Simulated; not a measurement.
# RbBr (Fm-3m): heat capacity C_V against temperature, fitted and tested on a withheld row

The database entry behind the starting cell differs from later determinations by our own check (about 0.5 % short), so it need not match the best structure at ambient conditions.

System: RbBr (Fm-3m), 1 Rb and 1 Br in the cell. Cell as run: a = 4.715, b = 4.715, c = 4.715 Å, angles 60.0, 60.0, 60.0°, 2 atoms. From the study “Lattice dynamics of RbBr (Fm-3m)”.

Method: DFT LDA, scalar-relativistic, plane waves, norm-conserving pseudopotentials. Settings shared by all rows: cutoff 598.65 eV, 8×8×8 k-mesh, 4×4×4 q-mesh, fixed occupations, PAW set nc. Without the field, the optical modes at Γ form one degenerate level at 99 cm⁻¹. With the macroscopic field of the longitudinal modes the top of the zone-centre spectrum lies at 133 cm⁻¹, against 99 cm⁻¹ without it. These are harmonic frequencies at zero temperature: anharmonic shifts, linewidths and thermal expansion are left out.

Harmonic thermodynamic functions per atom, from the density of states. Interpolated from a 4×4×4 q mesh.

The table, with one value held back:

```csv
temperature (K),heat capacity C_V (J/mol-atom/K)
0,0.00
50,16.76
100,22.37
200,?
300,24.63
400,24.77
500,24.83
600,24.86
700,24.88
800,24.90
900,24.91
1000,24.91
```

Choose a law, fit it, and give the withheld heat capacity C_V (temperature = 200 K).

**Law.** At high temperature the harmonic heat capacity approaches 3R as C_V = 3R (1 − Θ²/20T² + b/T⁴), a parabola in 1/T², with Θ the second-moment Debye temperature. Only rows above 0.85 × 3R are used. In symbols, C_V = c0 + c1 w + c2 w², w = 10⁴/T², with heat capacity C_V in J/mol-atom/K.

**Fit.** Least squares on 9 rows gives c0 = 24.941, c1 = -2.8107 and c2 = 0.23969.

```csv
temperature (K),w,computed,fit,computed − fit
100,1,22.37,22.370,0.000
300,0.11111,24.63,24.632,-0.002
400,0.0625,24.77,24.766,0.004
500,0.04,24.83,24.829,0.001
600,0.027778,24.86,24.863,-0.003
700,0.020408,24.88,24.884,-0.004
800,0.015625,24.90,24.897,0.003
900,0.012346,24.91,24.906,0.004
1000,0.01,24.91,24.913,-0.003
```

The intercept, 24.94, stands against 3R = 24.94 J/(mol K). From the linear term, Θ = √(−20 × 10⁴ c1 / c0) = 150 K.

**Prediction.** At temperature = 200 K, w = 0.25, so the law predicts 24.253 J/mol-atom/K. The computed value is 24.26 J/mol-atom/K, within one unit of its last digit of the prediction. The row lies between fitted rows, so this is an interpolation. The miss is of the size of the rounding of the printed values.

Run time: 73 s on 4 threads of Arm Neoverse V2, shared host (DFPT phonons, LDA, RbBr, 2 atoms, k-mesh 8×8×8, cutoff 598.7 eV, q-mesh 4×4×4).

[Logs are printed without paths, hosts, clocks, repeated set-up lines and the standing remarks that a program may print on its own settings, such as how far it seeks lower states.]

[Hosts, paths, dates, database ids (printed as entryN), source tags and the programs' standing remarks are cut or masked in the printed files.]
